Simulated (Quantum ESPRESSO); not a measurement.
Records of electronic-structure calculations.

```json
{"subject": "CaO (Lime): zone-centre phonons", "lattice_ang": [[-2.3521, 0.0, 2.3521], [0.0, 2.3521, 2.3521], [-2.3521, 2.3521, 0.0]], "atoms": [["Ca", 0.0, 0.0, 0.0], ["O", 0.5, 0.5, 0.5]], "method": "DFT LDA, scalar-relativistic, plane waves, PseudoDojo norm-conserving pseudopotentials", "program": "Quantum ESPRESSO 7.5", "settings_of_one_run": "cutoff 92 Ry, 8×8×8 k-mesh, fixed occupations, response threshold 1.00e-18, field response on, q point (0, 0, 0)", "notes": "These are harmonic frequencies at zero temperature: anharmonic shifts and linewidths and thermal expansion are left out.", "results": {"space_group_after_relaxation": "Fm-3m", "volume_per_atom": "13.0 Å³", "gap_on_the_k_mesh": "3.45 eV", "highest_optical_zone_centre_mode_no_lo_to_term": "290.9 cm⁻¹", "highest_mode_moved_by_the_lo_to_term": "571.3 cm⁻¹", "mean_high_frequency_dielectric_constant": "3.87", "largest_born_charge_in_size_third_of_the_trace": "2.38 e", "mean_static_dielectric_constant": "14.9", "imaginary_optical_modes_at_the_zone_centre_no_q_mesh_in_this_session": "none"}}
```

Measured cost of this study's runs, whether or not they are used above (LDA, CaO, 2 atoms), on shared hosts:

| program | run | k-mesh | cutoff | hardware | runs | wall time |
| --- | --- | --- | --- | --- | --- | --- |
| Quantum ESPRESSO's pw.x | SCF | 6×6×6 | 92 Ry | 4 MPI ranks of Arm Neoverse V2 | 1 | 2.5 s |
| Quantum ESPRESSO's pw.x | cell relaxation | 8×8×8 | 110 Ry | 4 MPI ranks of Arm Neoverse V2 | 7 | 24 to 35 s each |
| Quantum ESPRESSO's pw.x | SCF | 8×8×8 | 92 Ry | 4 MPI ranks of Arm Neoverse V2 | 7 | 4.9 to 5.7 s each |
| Quantum ESPRESSO's ph.x | phonons by linear response | 8×8×8 | 92 Ry | 4 MPI ranks of Arm Neoverse V2 | 7 | 65 to 66 s each |
| Quantum ESPRESSO's dynmat.x | zone-centre modes, IR and Raman | 8×8×8 | 92 Ry | 1 thread of Arm Neoverse V2 | 6 | 0.47 to 0.48 s each |
| Quantum ESPRESSO's dynmat.x | zone-centre modes, IR and Raman (altered settings) | 8×8×8 | 92 Ry | 1 thread of Arm Neoverse V2 | 1 | 0.47 s |

Each time is that of one step. Some steps read the files of earlier runs, which need not all be listed here.

[Host names and launcher messages were left out of these logs when they were recorded.]

[Logs are printed without paths, hosts, clocks, repeated set-up lines and the standing remarks that a program may print on its own settings, such as how far it seeks lower states.]

[Hosts, paths, dates, database ids (printed as entryN), source tags and the programs' standing remarks are cut or masked in the printed files.]
